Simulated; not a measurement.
**Collinear magnetic orders of EuCo2Si2**

Aim: find out whether EuCo2Si2 carries moments, and which collinear order costs least.

Calculated with an electronic-structure code; PBEsol with U = 6 eV on Eu f; plane-wave spin-polarised DFT, collinear, default PAW files, self-consistent single point.

## 1. Starting point

The structure is tetragonal, space group I4/mmm (No. 139). The conventional cell has a = 3.895 Å, b = 3.895 Å, c = 10.134 Å, α = 90.00°, β = 90.00°, γ = 90.00°. Nearest to Eu lie 10 Si at 3.09 to 3.67 Å and 8 Co at 3.20 Å. Nearest to Co lie 4 Si at 2.26 Å and 4 Co at 2.75 Å and 4 Eu at 3.20 Å. Si has 4 Co at 2.26 Å and 5 Si at 2.79 to 3.58 Å and 5 Eu at 3.09 to 3.67 Å nearest. Farther neighbours are not listed.

## 2. Order 1, typed as ferro +++

A self-consistent run from these starting moments shows which magnetic state they lead to.

All moments start parallel, the simplest order.

input.yaml reads:

```yaml
crystal:
  lattice:
    - [-1.94733528, 1.94733528, 5.06690221]
    - [1.94733528, -1.94733528, 5.06690221]
    - [1.94733528, 1.94733528, -5.06690221]
  atoms:
    - { symbol: Eu, position: [0.0, 0.0, 0.0], spin: 7.0 }
    - { symbol: Co, position: [0.75, 0.25, 0.5], spin: 2.0 }
    - { symbol: Co, position: [0.25, 0.75, 0.5], spin: 2.0 }
    - { symbol: Si, position: [0.36253935, 0.36253935, 0.0] }
    - { symbol: Si, position: [0.63746065, 0.63746065, 0.0] }
magnetization:
  spin_polarized: true
kpoints:
  mp_grid: { grid: [12, 12, 12] }
hamiltonian:
  xc: pbesol
  hubbard:
    sites: [{ species: Eu, l: f, u_eff: 6.0 }]
    projectors: ortho-atomic
scf:
  occupations: { method: fermi_dirac, width: 0.15 }
checkpoint:
  write: ground.run
  compress: false
  write_wavefunctions: false
  write_every: 100000
```

Command:

```bash
$ dft run input.yaml --threads 4 --pin off --max-ram 8192MiB --backend cpu --events-out ev --progress --plain --runs-dir out
```

Numbers of over 12 decimals in the logs are rounded to 6 here.

What it wrote:

```text
basis.fft_grid_basis auto: the FFT boxes are laid along the combinations [[1, 0, 1], [0, 1, 1], [0, 0, 1]] of the cell's own vectors, 3.895, 3.895 and 5.767 Å long. The dense box has 27×27×40 points. Along the cell's own vectors, as sized, it would have 40×40×40, 2.19 times as many. Of the 16 symmetry operations that the crystal satisfies within crystal.symmetry.tolerance (time reversal apart; of a slab, those that k [...]
band count auto-derived: 43 (N_el = 59.0; filled up to band 30; 42 by the electrons, moments and atoms)
Engine: dft, aarch64-unknown-linux-gnu
Pseudopotentials: kind: paw
Pseudopotential: Eu, paw, valence charge 17, recommended cutoff 420 eV (normal), Eu.paw
Pseudopotential: Co, paw, valence charge 17, recommended cutoff 420 eV (normal), Co.paw
Pseudopotential: Si, paw, valence charge 4, recommended cutoff 420 eV (normal), Si.paw
Functional definition: PBEsol
  exchange = pbesol_x
  correlation = pbesol_c
Crystal: 5 atoms, lattice volume = 76.857 Å³
Basis set: ecut = 420 eV, 1533 PW (Γ), FFT grids on a1+a3, a2+a3, a3
Bands: 43, of which v1, the nominal top of the filled ones, is band 30 counted from 1 (29 counted from 0)
Symmetry: 16 space group operations
Space group: I4/mmm (ITA 139), of the structure as read, at distance tolerance 4.3e-5 Å
Magnetic group: BNS 139.531 (UNI 1191), of the structure as read, at distance tolerance 4.3e-5 Å
k-points: 163 of 1728
Non-local potential: Eu, projectors of the file, l = 0: 3, l = 1: 2, l = 2: 2, l = 3: 3
Non-local potential: Co, projectors of the file, l = 0: 3, l = 1: 2, l = 2: 3, l = 3: 1
Non-local potential: Si, projectors of the file, l = 0: 2, l = 1: 2, l = 2: 2
PAW form: soft (Blöchl's): semilocal exchange-correlation on the pseudo side does not see the compensation charge
PAW frozen core: Eu, regenerated for the run's functional, and the local potential with it (the file was generated under x = pbe(κ = 0.804, μ = 0.219515), c = pbe(β = 0.066725))
PAW frozen core: Co, regenerated for the run's functional, and the local potential with it (the file was generated under x = pbe(κ = 0.804, μ = 0.219515), c = pbe(β = 0.066725))
PAW frozen core: Si, regenerated for the run's functional, and the local potential with it (the file was generated under x = pbe(κ = 0.804, μ = 0.219515), c = pbe(β = 0.066725))
PAW one-centre angular grid: Eu, 590 points (default); XC on 64 Gauss nodes
PAW one-centre angular grid: Co, 590 points (default); XC on 64 Gauss nodes
PAW one-centre angular grid: Si, 110 points (default); XC on 64 Gauss nodes
Initial density: superposition of atomic densities (chi_scale 0.1, normalization cell)
Starting moments: Σ|m| = 4 μB on 2 of 5 sites
Initial wavefunctions: pseudopotential atomic-orbital guess
Functional: x = pbesol(κ = 0.804, μ = 0.123457), c = pbesol(β = 0.046)
SCF iter   1: F=—  HF=-20095.666130 eV  |F-HF|=—  |Δ(HF+E_count)|=         —  Δρ=1.13e-1 (↑5.64e-2 ↓1.13e-1)  dr2=8.02e0  dr2_m=4.53e0  M=8.162 μB ∫|m|=8.477 μB  β_m=0.30  ethr=3.10e-3  ⟨swp⟩=5.9  Hψ=57530  notcnv=0  defer=150
preconditioner: auto → Kerker (q_TF=auto, 2.611 Å⁻¹)  [metal: Δε(μ)=0.010 eV  Ē_g=10.645 eV  σ=0.150 eV  W_gap=0.02  n_scr=32 (ndim 8)  ℏωp=27.1 eV  f_vac=0.000  D(μ)=2.65/eV (n_scr^D=24)]
spin=Collinear: Kerker preconditioning applied to the charge; magnetization (m = ρ↑ − ρ↓) channel mixes plain (no charge-response kernel on spin).
SCF iter   2: F=—  HF=-20095.518116 eV  |F-HF|=—  |Δ(HF+E_count)|=   1.48e-1  Δρ=8.22e-2 (↑8.22e-2 ↓4.02e-2)  dr2=2.01e0  dr2_m=2.23e0  M=8.276 μB ∫|m|=8.638 μB  β_m=0.42  ethr=3.10e-3  ⟨swp⟩=2.5  Hψ=25175  notcnv=0  defer=1
SCF iter   3: F=—  HF=-20096.089989 eV  |F-HF|=—  |Δ(HF+E_count)|=   5.72e-1  Δρ=7.47e-2 (↑2.76e-2 ↓7.47e-2)  dr2=3.72e0  dr2_m=1.65e0  M=7.922 μB ∫|m|=8.252 μB  β_m=0.35  ethr=3.10e-3  ⟨swp⟩=2.9  Hψ=27004  notcnv=0
SCF iter   4: F=—  HF=-20096.217842 eV  |F-HF|=—  |Δ(HF+E_count)|=   1.28e-1  Δρ=4.29e-2 (↑4.29e-2 ↓2.02e-2)  dr2=4.37e-1  dr2_m=6.44e-1  M=7.720 μB ∫|m|=8.042 μB  β_m=0.62  ethr=3.10e-3  ⟨swp⟩=2.4  Hψ=21653  notcnv=0  defer=1
SCF iter   5: F=—  HF=-20096.363523 eV  |F-HF|=—  |Δ(HF+E_count)|=   1.46e-1  Δρ=1.74e-2 (↑1.74e-2 ↓7.36e-3)  dr2=4.07e-1  dr2_m=4.04e-2  M=7.237 μB ∫|m|=7.419 μB  β_m=0.66  ethr=7.41e-4  ⟨swp⟩=3.8  Hψ=35614  notcnv=0
SCF iter   6: F=—  HF=-20096.363705 eV  |F-HF|=—  |Δ(HF+E_count)|=   1.82e-4  Δρ=3.13e-3 (↑2.85e-3 ↓3.13e-3)  dr2=2.31e-2  dr2_m=3.06e-3  M=7.123 μB ∫|m|=7.242 μB  β_m=0.76  ethr=6.90e-4  ⟨swp⟩=2.4  Hψ=20033  notcnv=0
SCF iter   7: F=—  HF=-20096.433698 eV  |F-HF|=—  |Δ(HF+E_count)|=   7.00e-2  Δρ=5.69e-3 (↑4.42e-3 ↓5.69e-3)  dr2=2.15e-2  dr2_m=1.26e-2  M=7.170 μB ∫|m|=7.264 μB  β_m=0.88  ethr=3.92e-5  ⟨swp⟩=2.2  Hψ=23357  notcnv=0
SCF iter   8: F=—  HF=-20096.441764 eV  |F-HF|=—  |Δ(HF+E_count)|=   8.07e-3  Δρ=2.39e-3 (↑2.39e-3 ↓2.35e-3)  dr2=3.63e-3  dr2_m=3.18e-3  M=7.131 μB ∫|m|=7.213 μB  β_m=0.92  ethr=3.65e-5  ⟨swp⟩=2.4  Hψ=23647  notcnv=0
SCF iter   9: F=—  HF=-20096.446231 eV  |F-HF|=—  |Δ(HF+E_count)|=   4.47e-3  Δρ=2.88e-3 (↑2.88e-3 ↓3.88e-4)  dr2=5.77e-3  dr2_m=1.54e-3  M=7.102 μB ∫|m|=7.184 μB  β_m=0.88  ethr=6.15e-6  ⟨swp⟩=2.0  Hψ=24376  notcnv=0
SCF iter  10: F=—  HF=-20096.447737 eV  |F-HF|=—  |Δ(HF+E_count)|=   1.51e-3  Δρ=8.60e-4 (↑8.60e-4 ↓3.52e-4)  dr2=7.93e-4  dr2_m=6.58e-5  M=7.075 μB ∫|m|=7.174 μB  β_m=0.89  ethr=6.15e-6  ⟨swp⟩=2.5  Hψ=24770  notcnv=0
[...]
Initial density: handed on by an earlier stage of this run
Starting moments: Σ|m| = 4 μB on 2 of 5 sites; this step starts from the density that it was given
[...]
iteration 1: the SCF starts in the orbital order of the open f shells that the search before it chose, by its bands or by converging an SCF in each of two, with that order's moments; no other order was found more than 0.2 meV higher (one found slightly lower counts as degenerate)
preconditioner: auto → Kerker (q_TF=auto, 2.611 Å⁻¹)  [metal: Δε(μ)=0.012 eV  Ē_g=10.281 eV  σ=0.150 eV  W_gap=0.02  n_scr=32 (ndim 8)  ℏωp=27.1 eV  f_vac=0.000  D(μ)=2.73/eV (n_scr^D=24)]
spin=Collinear: Kerker preconditioning applied to the charge; magnetization (m = ρ↑ − ρ↓) channel mixes plain (no charge-response kernel on spin).
[...]
SCF iter   3: F=—  HF=-20096.454058 eV  |F-HF|=—  |Δ(HF+E_count)|=   5.82e-3  Δρ=5.45e-3 (↑5.45e-3 ↓5.35e-3)  dr2=5.39e-2  dr2_m=6.94e-6  M=7.077 μB ∫|m|=7.169 μB  β_m=0.24  ethr=1.13e-6  ⟨swp⟩=3.0  Hψ=34451  notcnv=0  defer=26
SCF iter   4: F=—  HF=-20096.448748 eV  |F-HF|=—  |Δ(HF+E_count)|=   5.31e-3  Δρ=7.06e-4 (↑7.06e-4 ↓4.47e-4)  dr2=3.25e-3  dr2_m=2.35e-5  M=7.078 μB ∫|m|=7.174 μB  β_m=0.35  ethr=1.13e-6  ⟨swp⟩=2.2  Hψ=26772  notcnv=0  defer=9
SCF iter   5: F=—  HF=-20096.448244 eV  |F-HF|=—  |Δ(HF+E_count)|=   5.03e-4  Δρ=3.44e-4 (↑3.10e-4 ↓3.44e-4)  dr2=7.01e-4  dr2_m=1.21e-6  M=7.077 μB ∫|m|=7.172 μB  β_m=0.56  ethr=1.13e-6  ⟨swp⟩=2.0  Hψ=20879  notcnv=0  defer=90
SCF iter   6: F=—  HF=-20096.448092 eV  |F-HF|=—  |Δ(HF+E_count)|=   1.52e-4  Δρ=3.95e-4 (↑3.95e-4 ↓3.56e-4)  dr2=2.97e-4  dr2_m=4.66e-6  M=7.075 μB ∫|m|=7.170 μB  β_m=0.78  ethr=1.13e-6  ⟨swp⟩=2.0  Hψ=19438  notcnv=0  defer=285
SCF iter   7: F=—  HF=-20096.448105 eV  |F-HF|=—  |Δ(HF+E_count)|=   1.26e-5  Δρ=1.61e-4 (↑1.61e-4 ↓1.36e-4)  dr2=5.68e-5  dr2_m=9.48e-7  M=7.074 μB ∫|m|=7.169 μB  β_m=0.89  ethr=5.03e-7  ⟨swp⟩=2.4  Hψ=20326  notcnv=0  defer=213
SCF iter   8: F=—  HF=-20096.448112 eV  |F-HF|=—  |Δ(HF+E_count)|=   7.71e-6  Δρ=1.62e-4 (↑1.62e-4 ↓1.56e-4)  dr2=6.13e-5  dr2_m=4.41e-8  M=7.074 μB ∫|m|=7.169 μB  β_m=0.90  ethr=9.63e-8  ⟨swp⟩=1.5  Hψ=15024  notcnv=0  defer=141
SCF iter   9: F=—  HF=-20096.448108 eV  |F-HF|=—  |Δ(HF+E_count)|=   3.97e-6  Δρ=1.89e-5 (↑1.89e-5 ↓1.31e-5)  dr2=7.45e-7  dr2_m=1.45e-8  M=7.073 μB ∫|m|=7.169 μB  β_m=0.95  ethr=9.63e-8  ⟨swp⟩=1.0  Hψ=14053  notcnv=0  defer=113
SCF iter  10: F=—  HF=-20096.448109 eV  |F-HF|=—  |Δ(HF+E_count)|=   7.83e-8  Δρ=1.08e-5 (↑1.08e-5 ↓1.03e-5)  dr2=2.07e-7  dr2_m=1.96e-9  M=7.073 μB ∫|m|=7.169 μB  β_m=0.89  ethr=1.26e-9  ⟨swp⟩=2.1  Hψ=21809  notcnv=0  defer=103
SCF iter  11: F=—  HF=-20096.448108 eV  |F-HF|=—  |Δ(HF+E_count)|=   2.22e-8  Δρ=6.37e-6 (↑6.37e-6 ↓5.95e-6)  dr2=1.14e-7  dr2_m=7.08e-11  M=7.073 μB ∫|m|=7.169 μB  β_m=0.94  ethr=3.51e-10  ⟨swp⟩=2.3  Hψ=19787  notcnv=0  defer=97
SCF iter  12: F=-20096.448108 eV  HF=-20096.448108 eV  |F-HF|=4.29e-8  |Δ(HF+E_count)|=   3.04e-9  Δρ=4.38e-6 (↑4.38e-6 ↓4.14e-6)  dr2=5.20e-8  dr2_m=2.32e-10  M=7.073 μB ∫|m|=7.169 μB  ethr=1.69e-10  ⟨swp⟩=2.4  Hψ=25068  notcnv=0
SCF 1 converged in 12 iterations: F = -20096.448108 eV  dr2 = 5.20e-8
  greatest PAW one-centre occupation: 1.000 electrons in one spin orbital (limit 2), on the Co atom at site 2 (counted from 0), in its partial waves of l = 1
SCF converged after 23 iterations (11 of them in the search for the orbital order of the open f shells)
Magnetization: 7.0734 μB (33.0367 up, 25.9633 down)
Absolute magnetization: 7.1711 μB (∫|ρ↑−ρ↓|, with the PAW one-centre terms)
Spin contamination: 0.1784 ħ² per cell (⟨S²⟩ above its minimum at these occupations)
Per-site moments (μB) at R_I (Å): [(6.829286, 1.273061), (-0.00740076, 0.930893), (-0.00740076, 0.930893), (-0.00432598, 0.930893), (-0.00432598, 0.930893)]
Free energy (F): -20096.448108 eV
Harris-Foulkes:  -20096.448108 eV  (|F-HF|=4.29e-8)
Internal energy: -20096.233839 eV  (E = F + TS)
E sigma→0 (E₀):  -20096.340974 eV
Entropy (-TS):   -0.214269 eV (-42.854 meV/atom)
Fermi energy:    13.737462 eV
--- Per-component energies (eV) ---
  E_band       = -539.690421
  E_kinetic    = 1356.025855
  E_local      = -9621.356959  (includes V_loc(G=0)·N_el)
  E_nonlocal   = 1439.582849
  E_hartree    = 4113.271406
  E_xc         = -606.927611
  E_vxc        = -713.099342  (∫ρ·V_xc dr)
  E_hubbard    = 0.422625  (on-site DFT+U / exact-exchange correction)
  E_vhub       = -19.812783  (the Hubbard potential's part of the band-sum identity)
  E_paw        = -10252.463975  (= ΣΔE_a)
  E_vpaw       = -1207.597297  (= ΣTr[D̂ρ^β])
  E_aug_tail   = 0.000163  (compensation charges beyond the density's cutoff)
  E_ewald      = -6525.814983
  E_core_change = 1.026791  (= ΣΔE_core)
  E_smearing   = -0.214269  (= −TS)
  E_closure    = 0.000000  (closes the sum)
  Σ components = -20096.448108   (vs F -20096.448108, Δ=0.00e0)
Occupation matrices written to <dir>
```

Wall time 63 s (4 threads of Arm Neoverse V2, shared host); peak memory 1.1 GiB; 3.9 min of CPU time.

The column dr2 measures how far the density is from self-consistency, as an energy; F and HF (Harris–Foulkes) agree once it is small.

Site moment by atom:

```
atom  site moment (μB)
 Eu1              6.83
 Co2             -0.01
 Co3             -0.01
 Si4              0.00
 Si5              0.00
```

The run ends ferromagnetic, with moments up to 6.83 μB; some typed moments fell under 0.15 μB.

## 3. Run 2 (ferri ++−)

Opposed moments come next; the k mesh has the same density, so that energies compare.

Edit input.yaml of step 2 so:

```diff
@@ -8,3 +8,3 @@
     - { symbol: Co, position: [0.75, 0.25, 0.5], spin: 2.0 }
-    - { symbol: Co, position: [0.25, 0.75, 0.5], spin: 2.0 }
+    - { symbol: Co, position: [0.25, 0.75, 0.5], spin: -2.0 }
     - { symbol: Si, position: [0.36253935, 0.36253935, 0.0] }
```

What it wrote:

```text
[...]
Crystal: 5 atoms, lattice volume = 76.857 Å³
Basis set: ecut = 420 eV, 1533 PW (Γ), FFT grids on a1+a3, a2+a3, a3
Bands: 43, of which v1, the nominal top of the filled ones, is band 30 counted from 1 (29 counted from 0)
Symmetry: 8 space group operations
[...]
k-points: 163 of 1728 (time reversal used)
[...]
Starting moments: Σ|m| = 4 μB on 2 of 5 sites
[...]
SCF iter   1: F=—  HF=-20095.620557 eV  |F-HF|=—  |Δ(HF+E_count)|=         —  Δρ=8.88e-2 (↑8.88e-2 ↓8.84e-2)  dr2=7.17e0  dr2_m=4.56e0  M=6.808 μB ∫|m|=8.483 μB  β_m=0.30  ethr=3.10e-3  ⟨swp⟩=5.9  Hψ=57721  notcnv=0  defer=181
[...]
SCF iter  12: F=-20096.448108 eV  HF=-20096.448108 eV  |F-HF|=6.25e-9  |Δ(HF+E_count)|=   1.99e-9  Δρ=1.74e-6 (↑1.74e-6 ↓1.62e-6)  dr2=7.33e-9  dr2_m=1.70e-11  M=7.073 μB ∫|m|=7.169 μB  ethr=1.18e-10  ⟨swp⟩=1.5  Hψ=33261  notcnv=0
SCF 1 converged in 12 iterations: F = -20096.448108 eV  dr2 = 7.33e-9
[...]
SCF converged after 26 iterations (14 of them in the search for the orbital order of the open f shells)
Magnetization: 7.0734 μB (33.0367 up, 25.9633 down)
Absolute magnetization: 7.1711 μB (∫|ρ↑−ρ↓|, with the PAW one-centre terms)
[...]
Per-site moments (μB) at R_I (Å): [(6.829277, 1.273061), (-0.00740244, 0.930893), (-0.00739504, 0.930893), (-0.004326, 0.930893), (-0.004326, 0.930893)]
Free energy (F): -20096.448108 eV
[...]
Internal energy: -20096.233838 eV  (E = F + TS)
E sigma→0 (E₀):  -20096.340973 eV
Entropy (-TS):   -0.214270 eV (-42.854 meV/atom)
Fermi energy:    13.737446 eV
[...]
Occupation matrices written to <dir>
```

Elapsed: 1.8 min, on 4 threads; peak memory 1.2 GiB; 6.9 min of CPU time.

Site moment by atom:

```
atom  site moment (μB)
 Eu1              6.83
 Co2             -0.01
 Co3             -0.01
 Si4              0.00
 Si5              0.00
```

The run ends ferromagnetic, with moments up to 6.83 μB; some typed moments fell under 0.15 μB.

## 4. Order 3, typed as antiferro q=(0,0,1/2) +−+−−+

Wavevectors q are in fractions of the reciprocal vectors of the first cell as typed.

The cell is doubled to 10 atoms to hold this order.

input.yaml, the sections that differ from step 3:

```yaml
crystal:
  lattice:
    - [-1.94733528, 1.94733528, 5.06690221]
    - [1.94733528, -1.94733528, 5.06690221]
    - [3.89467056, 3.89467056, -10.13380442]
  atoms:
    - { symbol: Eu, position: [0.0, 0.0, 0.0], spin: 7.0 }
    - { symbol: Eu, position: [0.0, 0.0, 0.5], spin: -7.0 }
    - { symbol: Co, position: [0.75, 0.25, 0.25], spin: 2.0 }
    - { symbol: Co, position: [0.75, 0.25, 0.75], spin: -2.0 }
    - { symbol: Co, position: [0.25, 0.75, 0.25], spin: -2.0 }
    - { symbol: Co, position: [0.25, 0.75, 0.75], spin: 2.0 }
    - { symbol: Si, position: [0.36253935, 0.36253935, 0.0] }
    - { symbol: Si, position: [0.36253935, 0.36253935, 0.5] }
    - { symbol: Si, position: [0.63746065, 0.63746065, 0.0] }
    - { symbol: Si, position: [0.63746065, 0.63746065, 0.5] }
kpoints:
  mp_grid: { grid: [12, 12, 6] }
# magnetization, hamiltonian, scf, checkpoint: as in step 3
```

What it wrote:

```text
basis.fft_grid_basis auto: the FFT boxes are laid along the combinations [[1, 1, 1], [0, 1, 0], [-1, 1, 0]] of the cell's own vectors, 5.508, 5.767 and 5.508 Å long. The dense box has 40×40×40 points. Along the cell's own vectors, as sized, it would have 40×40×80, 2.00 times as many. basis.fft_grid_basis: typed keeps the cell's own vectors: state it where this run's energies or levels are differenced outside the engine with another run's, or held beside a run that keeps those vectors.
[...]
SCF iter  10: F=—  HF=-40192.887127 eV  |F-HF|=—  |Δ(HF+E_count)|=   8.17e-3  Δρ=1.88e-3 (↑1.86e-3 ↓1.88e-3)  dr2=1.71e-2  dr2_m=4.87e-5  M=0.000 μB ∫|m|=14.227 μB  β_m=0.93  ethr=8.57e-6  ⟨swp⟩=2.6  Hψ=85800  notcnv=0  defer=7
SCF iter  11: F=—  HF=-40192.886307 eV  |F-HF|=—  |Δ(HF+E_count)|=   8.20e-4  Δρ=6.76e-4 (↑4.33e-4 ↓6.76e-4)  dr2=6.65e-4  dr2_m=2.66e-4  M=-0.000 μB ∫|m|=14.239 μB  β_m=0.85  ethr=8.57e-6  ⟨swp⟩=2.3  Hψ=71944  notcnv=0
Error: SIGTERM received: cancelled by the caller after 11 completed SCF iterations
```

Elapsed: 4.9 min, on 4 threads; peak memory 4.8 GiB.

Residual by cycle:

cycle, log10 residual and a bar from the least value:
```
        1        1.2 ##############################
        2        0.6 ##########################
        3        0.9 ############################
        4       -0.2 #####################
        5       -0.4 ###################
        6       -1.1 ###############
        7        0.2 #######################
        8       -1.5 ############
        9       -2.0 ########
       10       -1.8 ##########
       11       -3.2
```

The run was cut off at its time limit.

After 11 cycles the residual stands at 6.7e-4.

The program's message: “Error: SIGTERM received: cancelled by the caller after 11 completed SCF iterations”

[end of part 1 of 2]

[Logs and program files are shortened in this print: banners, set-up blocks, solver, clock and traceback lines can be left out without a mark of their own.]

[Logs are printed without paths, hosts, clocks, repeated set-up lines and the standing remarks that a program may print on its own settings, such as how far it seeks lower states.]

[Hosts, paths, dates, database ids (printed as entryN), source tags and the programs' standing remarks are cut or masked in the printed files.]

[Where a cell is said to come from a database of computed structures, the database is the Materials Project.]
